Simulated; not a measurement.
### The (111) face of fcc Rh (6-atom slab): surface electronic structure

The cell holds 6 atoms: 6 Rh. Its edges and angles: a = 2.684 Å, b = 2.684 Å, c = 23.957 Å, α = 90.0°, β = 90.0°, γ = 60.0°. It derives from Rh. How the cell was made: stoichiometric; both faces alike.; then relaxed. Regions: L1, 1 atom (1 Rh); L2, 1 atom (1 Rh); L3, 1 atom (1 Rh); mid, 1 atom (1 Rh); rest, 2 atoms (2 Rh). Vacuum lies along c.

```
Rh
1.0
     2.68397    0.00000    0.00000
     1.34198    2.32438    0.00000
     0.00000    0.00000   23.95724
Rh
6
Direct
  0.00000 0.00000 0.72497
  0.33333 0.33333 0.63604
  0.66667 0.66667 0.54574
  0.00000 0.00000 0.45426
  0.33333 0.33333 0.36396
  0.66667 0.66667 0.27503
```

- method: DFT, PBEsol, plane-wave PAW, default files, scalar-relativistic
- program: unnamed code
- settings of one run: cutoff 420 eV, 18×18×1 k-mesh, Fermi-Dirac occupations, smearing width 0.05 eV, photon energies (21.2, 40.8, 150, 1486.7, 5414.7) eV, gaussian fwhm 0.35 eV, lorentzian fwhm at zero 0.2 eV, sample temperature 300 K, light linear, emission gaussian fwhm 0.2 eV, DOS method Gaussian, spectral half width 0.1 eV, supercell matrix ([1, 0, 0], [0, 1, 0], [0, 0, 1]), paw, PAW set soft 2
- cost: 3 runs, 15 min in all on 4 threads of Intel Xeon at 2.80GHz (Skylake/Cascade Lake), shared host (the runs of this entry)
- notes: The program’s warnings: xc potential rough in thin density.
- work function: 5.27 eV
- states held at the top: -2.46 eV at K (49 % on each face); -2.46 eV at K (50 % on each face); -2.46 eV at K (50 % on each face)
- Rh 4d centre of the filled part above −10 eV, from the plotted curve, layer 1: -2.53 eV
- Rh 4d centre of the filled part above −10 eV, from the plotted curve, layer 3: -3.11 eV
- Rh 4d centre of the filled part above −10 eV, from the plotted curve, middle: -3.11 eV

The Fermi level of the (111) face of fcc Rh (6-atom slab) lies 5.27 eV below the vacuum. 3 levels of weight over 0.3 between −3.0 and 0.5 eV at the labelled points keep to the outer layers (over 36 % in the top region, under 6 % in the middle), as surface states do (in so thin a slab a quantum-well level with a node in the middle can look the same); of these the nearest to the zero is at -2.46 eV (K).

## Angle-resolved view of the (111) face of fcc Ir (6-atom slab)

The cell holds 6 atoms: 6 Ir. Its edges and angles: a = 2.709 Å, b = 2.709 Å, c = 24.060 Å, α = 90.0°, β = 90.0°, γ = 60.0°. It derives from Ir. How the cell was made: stoichiometric; both faces alike.; then relaxed. Regions: L1, 1 atom (1 Ir); L2, 1 atom (1 Ir); L3, 1 atom (1 Ir); mid, 1 atom (1 Ir); rest, 2 atoms (2 Ir). Vacuum lies along c.

- method: DFT, PBEsol, plane-wave PAW, default files, scalar-relativistic
- program: unnamed code
- settings of one run: cutoff 420 eV, 18×18×1 k-mesh, Fermi-Dirac occupations, smearing width 0.05 eV, photon energies (21.2, 60, 150, 1486.7, 8047.8) eV, gaussian fwhm 0.45 eV, lorentzian fwhm at zero 0.1 eV, sample temperature 300 K, light linear, emission gaussian fwhm 0.3 eV, DOS method Gaussian, spectral half width 0.15 eV, supercell matrix ([1, 0, 0], [0, 1, 0], [0, 0, 1]), paw, PAW set soft 2
- cost: 3 runs, 31 min in all on 4 threads of Intel Xeon at 2.80GHz (Skylake/Cascade Lake), shared host (the runs of this entry)
- notes: The program’s warnings: xc potential rough in thin density. Papers on this face give 5.7 to 5.79 eV, so a single measurement carries that much doubt. Spin–orbit coupling is left out, which matters for the heavy atoms here.
- work function: 5.61 eV
- Ir 5d centre of the filled part above −10 eV, from the plotted curve, layer 1: -3.25 eV
- Ir 5d centre of the filled part above −10 eV, from the plotted curve, layer 3: -4.00 eV
- Ir 5d centre of the filled part above −10 eV, from the plotted curve, middle: -4.00 eV

The Fermi level of the (111) face of fcc Ir (6-atom slab) lies 5.61 eV below the vacuum. No level with weight over 0.3 between −3.0 and 0.4 eV at the labelled points has over 36 % of its weight in the top region and under 6 % in the middle, the test used here for a surface state; levels near these limits can still be surface states of a thicker slab.

[Logs are printed without paths, hosts, clocks, repeated set-up lines and the standing remarks that a program may print on its own settings, such as how far it seeks lower states.]

[Hosts, paths, dates, database ids (printed as entryN), source tags and the programs' standing remarks are cut or masked in the printed files.]

[Maps of the electrostatic potential energy from the program leave out the sawtooth potential of an applied field or a dipole correction, so their vacuum need not be flat; work functions include it.]
